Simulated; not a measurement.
# Formation energy and levels of the interstitial F_i (void) in GaN (F-43m)

Wanted: the transition levels of a interstitial in GaN (F-43m), from a cell of 54 host atoms with 1 F put in.

Method: place-levels on r2SCAN runs: charge-transition levels and formation energies with image-charge correction and potential alignment at the atomic sites; PAW set soft_1.

## (1) The structure

The cell holds 55 atoms: 27 Ga, 27 N and 1 F. Cell: a = 9.542 Å, b = 9.542 Å, c = 9.542 Å, α = 60.0°, β = 60.0°, γ = 60.0°. It derives from GaN (space group F-43m). Nearest the centre at fractional (0.250, 0.250, 0.917): F55 at 0.00 Å, Ga25 at 1.95 Å, Ga7 at 1.95 Å, Ga19 at 1.95 Å, Ga29 at 1.95 Å, N8 at 2.25 Å, N20 at 2.25 Å, N2 at 2.25 Å.

Coordinates:

```xyz
55
Lattice="0.0000 6.7473 6.7473 6.7473 0.0000 6.7473 6.7473 6.7473 0.0000" Properties=species:S:1:pos:R:3 pbc="T T T"
Ga    0.0000    0.0000    0.0000
N     1.1245    1.1245    1.1245
Ga    2.2491    2.2491    0.0000
N     3.3736    3.3736    1.1245
Ga    4.4982    4.4982    0.0000
N     5.6227    5.6227    1.1245
Ga    2.2491    0.0000    2.2491
N     3.3736    1.1245    3.3736
Ga    4.4982    2.2491    2.2491
N     5.6227    3.3736    3.3736
Ga    6.7473    4.4982    2.2491
N     7.8718    5.6227    3.3736
Ga    4.4982    0.0000    4.4982
N     5.6227    1.1245    5.6227
Ga    6.7473    2.2491    4.4982
N     7.8718    3.3736    5.6227
Ga    8.9964    4.4982    4.4982
N    10.1209    5.6227    5.6227
Ga    0.0000    2.2491    2.2491
N     1.1245    3.3736    3.3736
Ga    2.2491    4.4982    2.2491
N     3.3736    5.6227    3.3736
Ga    4.4982    6.7473    2.2491
N     5.6227    7.8718    3.3736
Ga    2.2491    2.2491    4.4982
N     3.3736    3.3736    5.6227
Ga    4.4982    4.4982    4.4982
N     5.6227    5.6227    5.6227
Ga    6.7473    6.7473    4.4982
N     7.8718    7.8718    5.6227
Ga    4.4982    2.2491    6.7473
N     5.6227    3.3736    7.8718
Ga    6.7473    4.4982    6.7473
N     7.8718    5.6227    7.8718
Ga    8.9964    6.7473    6.7473
N    10.1209    7.8718    7.8718
Ga    0.0000    4.4982    4.4982
N     1.1245    5.6227    5.6227
Ga    2.2491    6.7473    4.4982
N     3.3736    7.8718    5.6227
Ga    4.4982    8.9964    4.4982
N     5.6227   10.1209    5.6227
Ga    2.2491    4.4982    6.7473
N     3.3736    5.6227    7.8718
Ga    4.4982    6.7473    6.7473
N     5.6227    7.8718    7.8718
Ga    6.7473    8.9964    6.7473
N     7.8718   10.1209    7.8718
Ga    4.4982    4.4982    8.9964
N     5.6227    5.6227   10.1209
Ga    6.7473    6.7473    8.9964
N     7.8718    7.8718   10.1209
Ga    8.9964    8.9964    8.9964
N    10.1209   10.1209   10.1209
F     7.8718    7.8718    3.3736
```

Known beforehand: the electronic dielectric constant, 6.00, and the static one, 10.56, computed on the host (DFPT, PBEsol, on the r2SCAN cell), and a cell off the functional's own equilibrium shifts the ionic part.

The cell's shortest repeat is 9.5 Å.

## (2) What was run first

Levels follow from differences of total energies between charge states, each relaxed by itself.

Each atom starts 0.05 Å or so off its site in a random direction: a symmetric start keeps its symmetry, and would miss off-centre moves and Jahn–Teller distortions. Forces are taken on a 2×2×2 shifted mesh. The cell holds 1 electron more than the neutral one, with a uniform background that keeps it neutral on the whole.

The sampling was tested on the host first: at the k-points planned (1x1x1 shifted 0.25 0.25 0.25) its energy lies 0.067 eV an atom from the dense-mesh value, so the final energies take a denser sampling.

One of the inputs; charge, spin and start change from state to state.

Input file qm1.relax/input.yaml:

```yaml
crystal:
  lattice:
    - [0.0, 6.74729083, 6.74729083]
    - [6.74729083, 0.0, 6.74729083]
    - [6.74729083, 6.74729083, 0.0]
  atoms:
    - { symbol: Ga, position: [0.0, 0.0, 0.0] }
    - { symbol: "N", position: [0.08333333, 0.08333333, 0.08333333] }
    - { symbol: Ga, position: [0.0, 0.0, 0.33333333] }
    - { symbol: "N", position: [0.08333333, 0.08333333, 0.41666667] }
    - { symbol: Ga, position: [0.0, 0.0, 0.66666667] }
    - { symbol: "N", position: [0.08333333, 0.08333333, 0.75] }
    - { symbol: Ga, position: [0.0, 0.33333333, 0.0] }
    - { symbol: "N", position: [0.08333333, 0.41666667, 0.08333333] }
    - { symbol: Ga, position: [0.0, 0.33333333, 0.33333333] }
    - { symbol: "N", position: [0.08333333, 0.41666667, 0.41666667] }
    - { symbol: Ga, position: [0.0, 0.33333333, 0.66666667] }
    - { symbol: "N", position: [0.08333333, 0.41666667, 0.75] }
    - { symbol: Ga, position: [0.0, 0.66666667, 0.0] }
    - { symbol: "N", position: [0.08333333, 0.75, 0.08333333] }
    - { symbol: Ga, position: [0.0, 0.66666667, 0.33333333] }
    - { symbol: "N", position: [0.08333333, 0.75, 0.41666667] }
    - { symbol: Ga, position: [0.0, 0.66666667, 0.66666667] }
    - { symbol: "N", position: [0.08333333, 0.75, 0.75] }
    - { symbol: Ga, position: [0.33333333, 0.0, 0.0] }
    - { symbol: "N", position: [0.41666667, 0.08333333, 0.08333333] }
    - { symbol: Ga, position: [0.33333333, 0.0, 0.33333333] }
    - { symbol: "N", position: [0.41666667, 0.08333333, 0.41666667] }
    - { symbol: Ga, position: [0.33333333, 0.0, 0.66666667] }
    - { symbol: "N", position: [0.41666667, 0.08333333, 0.75] }
    - { symbol: Ga, position: [0.33333333, 0.33333333, 0.0] }
    - { symbol: "N", position: [0.41666667, 0.41666667, 0.08333333] }
    - { symbol: Ga, position: [0.33333333, 0.33333333, 0.33333333] }
    - { symbol: "N", position: [0.41666667, 0.41666667, 0.41666667] }
    - { symbol: Ga, position: [0.33333333, 0.33333333, 0.66666667] }
    - { symbol: "N", position: [0.41666667, 0.41666667, 0.75] }
    - { symbol: Ga, position: [0.33333333, 0.66666667, 0.0] }
    - { symbol: "N", position: [0.41666667, 0.75, 0.08333333] }
    - { symbol: Ga, position: [0.33333333, 0.66666667, 0.33333333] }
    - { symbol: "N", position: [0.41666667, 0.75, 0.41666667] }
    - { symbol: Ga, position: [0.33333333, 0.66666667, 0.66666667] }
    - { symbol: "N", position: [0.41666667, 0.75, 0.75] }
    - { symbol: Ga, position: [0.66666667, 0.0, 0.0] }
    - { symbol: "N", position: [0.75, 0.08333333, 0.08333333] }
    - { symbol: Ga, position: [0.66666667, 0.0, 0.33333333] }
    - { symbol: "N", position: [0.75, 0.08333333, 0.41666667] }
    - { symbol: Ga, position: [0.66666667, 0.0, 0.66666667] }
    - { symbol: "N", position: [0.75, 0.08333333, 0.75] }
    - { symbol: Ga, position: [0.66666667, 0.33333333, 0.0] }
    - { symbol: "N", position: [0.75, 0.41666667, 0.08333333] }
    - { symbol: Ga, position: [0.66666667, 0.33333333, 0.33333333] }
    - { symbol: "N", position: [0.75, 0.41666667, 0.41666667] }
    - { symbol: Ga, position: [0.66666667, 0.33333333, 0.66666667] }
    - { symbol: "N", position: [0.75, 0.41666667, 0.75] }
    - { symbol: Ga, position: [0.66666667, 0.66666667, 0.0] }
    - { symbol: "N", position: [0.75, 0.75, 0.08333333] }
    - { symbol: Ga, position: [0.66666667, 0.66666667, 0.33333333] }
    - { symbol: "N", position: [0.75, 0.75, 0.41666667] }
    - { symbol: Ga, position: [0.66666667, 0.66666667, 0.66666667] }
    - { symbol: "N", position: [0.75, 0.75, 0.75] }
    - { symbol: F, position: [0.25, 0.25, 0.916667] }
  host:
    repeats: [3, 3, 3]
    atoms:
      - { symbol: Ga, position: [0.0, 0.0, 0.0] }
      - { symbol: "N", position: [0.25, 0.25, 0.25] }
total_charge: -1
basis:
  ecutwfc: 500
  xc_grid: 2
hamiltonian:
  xc: r2scan
  pseudopotentials: { kind: paw, paw: { folder: soft_1 } }
kpoints:
  mp_grid: { grid: [2, 2, 2], shift: [0.5, 0.5, 0.5] }
scf:
  occupations: { method: fixed }
  max_iter: 80
output:
  forces: true
  charged_corrections:
    epsilon: 6.0
    static_epsilon: 10.56
    defect_position: [0.25, 0.25, 0.916667]
relax:
  f_tol: 0.02
  max_steps: 80
  random_displacement: { amplitude: 0.05, seed: 8333 }
checkpoint:
  write: "../qm1.relax.run"
  compress: false
  write_wavefunctions: true
  write_every: 100000
```

Run with:

```bash
dft run input.yaml --threads 4 --pin off --max-ram 7536MiB --backend cpu --events-out ev --progress --plain --runs-dir out
```

The run of this state that the levels use, under r2SCAN:

Input file qm1.point/input.yaml:

```yaml
crystal:
  checkpoint: "../qm1.relax.run"
  host: checkpoint
total_charge: -1
basis:
  ecutwfc: 500
  xc_grid: 2
hamiltonian:
  xc: r2scan
  pseudopotentials: { kind: paw, paw: { folder: soft_1 } }
kpoints:
  mp_grid: { grid: [2, 2, 2], shift: [0.5, 0.5, 0.5] }
scf:
  occupations: { method: fixed }
  max_iter: 80
output:
  forces: true
  eigenvalues: true
  charged_corrections:
    epsilon: 6.0
    static_epsilon: 10.56
    defect_position: [0.25, 0.25, 0.916667]
  eigenstates: { localisation: true }
  populations: true
  band_densities: [{ bands: [v1, v1] }, { bands: [c1, c1] }]
  write_density: true
  write_potential: true
  volumetric_format: npy
  elf: true
checkpoint:
  read: "../qm1.relax.run"
  write: "../qm1.point.run"
  compress: false
  write_wavefunctions: false
  write_every: 100000
```

Relaxations under r2SCAN at a 2×2×2 shifted mesh; times on 4 threads of Arm Neoverse V2, shared host:

```tsv
charge	moment (μB)	occupations	outcome	steps	largest displacement against the far atoms (Å)	time
−1	0	fixed	converged	5	0.11	4.6 min
0	1	fixed	converged	7	0.11	15 min
```

Single points under r2SCAN at a 2×2×2 shifted mesh; times on 4 threads of Arm Neoverse V2, shared host:

```tsv
charge	moment (μB)	occupations	outcome	time
−1	0	fixed	converged	75 s
0	1	fixed	converged	2 min
```

Distances (Å) from F55 to the nearest atoms after relaxation with r2SCAN:

```tsv
charge	moment (μB)	1.	2.	3.	4.	5.	6.
−1	0	Ga 1.95	Ga 1.95	Ga 1.95	Ga 1.95	N 2.36	N 2.36
0	1	Ga 1.96	Ga 1.96	Ga 1.96	Ga 1.96	N 2.35	N 2.35
```

## (3) Placing the levels, r2SCAN

A charged cell interacts with its images and the background, and its potential has another zero than the host's. place-levels removes the first by a point-charge model, screened by the static dielectric constant since the ions have relaxed around the charge, and the second by comparing potentials at atoms far from the defect.

The host is a run of the defect-free crystal in the same cutoffs, grids and k-points, so that basis and sampling errors cancel in part in the differences. The host is run in a cell of 2 atoms on a matching mesh. Its band edges are searched through the zone by a band path, so the gap is smaller than, or equal to, that on the mesh. Chemical potentials are energies per atom of F (F2 molecule), run with the same functional and cutoff.

Input file levels.point.yaml:

```yaml
host:
  run: host.point.run
states: [qm1.point.run, q0_M1.point.run]
geometry_from:
  qm1.point.run: qm1.relax.run
  q0_M1.point.run: q0_M1.relax.run
  host.point.run: host.relax.run
chemical_potentials:
  F:
    energy: -806.862156
    dataset: "<sha256 of the dataset>"
epsilon: 6.0
static_epsilon: 10.56
vertical:
  - { from: qm1.point.run, to: qm1.point_neutral.run }
```

Run with:

```bash
dft place-levels levels.point.yaml -- --threads 4 --pin off --max-ram 7536MiB
```

Numbers of over 12 decimals in the logs are rounded to 6 here.

The log of the run:

```text
[... repeated set-up lines and file paths are left out, and long positions are rounded to six places ...]
(0/-1) 0.073 eV above the valence edge, 2.095 eV under the conduction edge
formation energy of charge 0: +1.557 eV with the Fermi level at the valence edge
formation energy of charge -1: +1.631 eV with the Fermi level at the valence edge
vertical -1 to 0: no energy, since no alignment is typed
  the change from vertical[0].from (qm1.point.run) to vertical[0].to (qm1.point_neutral.run): by its potential at epsilon 6 it stands at 0.186 0.188 0.864, with an rms radius of about 4.7 Å (2.7 2.7 2.6 Å across the planes of the cell's vectors); [...]
  edges by r2scan, gap 2.168 eV; the host is sampled to repeats of 19.08 Å
  the defect's cells are sampled to repeats of 19.08 Å, like sampling
  charge 0: +0.000 eV for its dipole among its images, +0.002 omitted
  charge -1: -113557.9404 eV with its correction of +0.091 eV, at epsilon 10.56, aligned at sites: +0.1411 eV, mean over 24 atomic sites at or beyond 4.77 Å from the defect at [0.2500, 0.2500, 0.9167], with +0.000000 for the charge's moments and without [...]
  of states[1] (q0_M1.point.run): band_overlap_at_count; stability_check_not_made; of the run under geometry_from: band_overlap_at_count
  of states[0] (qm1.point.run): it parts from the run at its places by a charge that spreads by about 2.7 Å along one vector (1.3 Å or more is wide), by its potential at epsilon 6, taken for that of held ions (one typed too small widens it), where the cell [...]
  of vertical[0].from (qm1.point.run): it parts from the run at its places by a charge that spreads by about 2.7 Å along one vector (1.3 Å or more is wide), by its potential at epsilon 6, taken for that of held ions (one typed too small widens it), where the [...]
  of vertical[0].to (qm1.point_neutral.run): band_overlap_at_count; magnetization_residual_over_threshold; stability_check_not_made
```

Run time: 0.18 s. Hardware: 4 threads of Arm Neoverse V2, shared host.

Levels between the charges placed, in eV above the valence top:

```tsv
	gap (eV)	(0/−1)
r2SCAN	2.17	0.07
```

Corrections by state:

```tsv
charge	moment (μB)	image terms and alignment (eV)	band filling (eV)	ε used	over the lowest of its charge, as the program ranks them, band filling apart (eV)
0	1.0	0.000	-	-	0.000
−1	0.0	0.091	-	10.56	0.000
```

The charged structures listed were also run neutral, and place-levels reads from each pair, by the potential or the spins, how wide the charge is by which they differ; that can be the carrier of either run.

```tsv
charge	rms radius (Å)	spread where it is widest against the cell (Å)	wide from (Å)	reading
−1	4.7	2.73	1.35	wide
```

The neutral runs of these pairs need not share the spin of the lowest neutral state, and very wide values only mean spread over the cell.

From the program's caveats on the states, each cut to its opening words:

- charge 0 (1 μB): filled levels lie above empty ones at the fixed electron count
- charge 0 (1 μB): flagged: stability check not made
- charge −1: it parts from the run at its places by a charge that spreads by about 2.7 Å along one vector (1.3 Å or more is wide), by its potential at epsilon 6, taken for [...]

The host's formation energy from the elements is -0.646 eV per atom; it sets how far the chemical potentials can move.

Limit set by the element alone; other compounds of these elements are not counted. Chemical potentials from the elements' reference states: Ga 0.00 eV, N -1.29 eV, F 0.00 eV. Formation energies (Ga-rich), with the Fermi level at the valence top and at the conduction bottom (gap 2.17 eV):

```tsv
charge	at valence top (eV)	at conduction bottom (eV)	correction included (eV)
0	1.56	1.56	0.00
−1	1.63	-0.54	0.09
```

```tsv
Fermi level (eV)	lowest formation energy (eV)
0.00	1.56
0.20	1.43
0.39	1.24
0.59	1.04
0.79	0.84
0.98	0.65
1.18	0.45
1.38	0.25
1.58	0.05
1.77	-0.14
1.97	-0.34
2.17	-0.54
```

Limit set by the element alone; other compounds of these elements are not counted. Chemical potentials from the elements' reference states: N 0.00 eV, Ga -1.29 eV, F 0.00 eV. Formation energies (N-rich), with the Fermi level at the valence top and at the conduction bottom (gap 2.17 eV):

```tsv
charge	at valence top (eV)	at conduction bottom (eV)	correction included (eV)
0	1.56	1.56	0.00
−1	1.63	-0.54	0.09
```

```csv
Fermi level (eV),lowest formation energy (eV)
0.00,1.56
0.20,1.43
0.39,1.24
0.59,1.04
0.79,0.84
0.98,0.65
1.18,0.45
1.38,0.25
1.58,0.05
1.77,-0.14
1.97,-0.34
2.17,-0.54
```

## (4) Summary of results

```
gap of the host                                                          : 2.17 eV (r2SCAN)
level (0/minus 1)                                                        : 0.07 eV above the valence top
lowest of the charges placed, just above the valence top (0.02 eV)       : 0
lowest of the charges placed, just below the conduction bottom (0.02 eV) : −1
lowest formation energy at mid-gap of the charges run, Ga-rich           : 0.55 eV
lowest formation energy at mid-gap of the charges run, N-rich            : 0.55 eV
```

In words: Of the charges placed (−1 and 0), the lowest changes at 0.07 eV (0/−1) above the valence top, in a gap of 2.17 eV. (0/−1) lies nearer to a band edge than the share of the finite-size correction in it (0.09 eV), and that correction holds for a localised charge alone. (0/−1) lies 0.07 eV from a band edge, less than the doubt on such levels. Charges above 0 and below −1 were not placed, so these runs say nothing of levels that involve them. States placed: 0 at 1 μB; −1 at 0 μB. Other spin states or structures, where not listed, weren't placed. F is taken at its element; compounds, which aren't counted here, bound the chemical potentials and would shift these formation energies. What this leaves open: r2SCAN makes the gap too small and tends to spread out bound carriers; where a gas molecule sets a chemical potential or the host's formation energy, its binding is uncorrected.

[Logs are printed without paths, hosts, clocks, repeated set-up lines and the standing remarks that a program may print on its own settings, such as how far it seeks lower states.]

[Hosts, paths, dates, database ids (printed as entryN), source tags and the programs' standing remarks are cut or masked in the printed files.]

[Where a table of states has a column of steps, it counts the stored structures, which are thinned; the runs took as many ionic steps or more.]

[A defect's name tells the site on which it was built; relaxed atoms can leave that site.]

[For some hosts the program warned that the k-mesh of the response run may be too coarse for force constants and the static dielectric constant; such warnings are not shown here.]
